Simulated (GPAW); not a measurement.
Some values are withheld and marked by numbers in brackets.

## Quasiparticle gap of BN (R3m) in GPAW

It takes space group R3m (No. 160, trigonal). Conventional cell: a = 2.502 Å, b = 2.502 Å, c = 10.119 Å, α = 90.00°, β = 90.00°, γ = 120.00°. Nearest to B lie 3 N at 1.44 Å. Nearest to N lie 3 B at 1.44 Å. Farther neighbours and most contacts between anions are not listed.

```xyz
2
Lattice="1.2511 0.7223 3.3729 -1.2511 0.7223 3.3729 0.0000 -1.4447 3.3729" Properties=species:S:1:pos:R:3 pbc="T T T"
B     0.0000    0.0000   10.1155
N     0.0000    0.0000    3.3672
```

* method: DFT, LDA, plane waves, PAW (and 1 further level or step)
* program: GPAW 26.7.0
* settings of one run: cutoff 600 eV, GPAW PAW setups 1.2.1 data release, 8×8×8 k-mesh, nbands 225
* cost: 4 runs, 5.4 min in all on 8 MPI ranks of AMD EPYC 7B13 (Zen 3), shared host (the runs of this entry)
* notes: The cell and positions are those that the Materials Project relaxed with its own functionals (PBE, PBE+U or r2SCAN), kept fixed. This is not the form that BN usually takes at ambient conditions. Bands and cutoff are finite, so the gap is not at the basis limit. The miss can reach some tenths of an eV and take either sign; the mesh is an error of its own.
* LDA gap: [1]
* G0W0 gap on the mesh: 5.81 eV
* G0W0 gap over the zone (rigid shift): 5.74 eV
* GW settings: 8×8×8 mesh, 100 bands, screening to 180 eV, Godby-Needs plasmon pole
* known limits: not at the basis limit

Q: Give the missing entries.

[1] LDA gap (BN): 4.04 eV, indirect. A denser mesh or path gives a starting gap of 4.04 eV: the GW mesh misses a band edge, so its gaps are not the fundamental one.

[Paths, hosts, dates, memory and timing lines, banners, echoed tables and standing remarks are left out of the program output.]

[Logs are printed without paths, hosts, clocks, repeated set-up lines and the standing remarks that a program may print on its own settings, such as how far it seeks lower states.]

[Runs of the session that timed out or met a known fault of the program may be left out.]

[Hosts, paths, dates, database ids (printed as entryN), source tags and the programs' standing remarks are cut or masked in the printed files.]
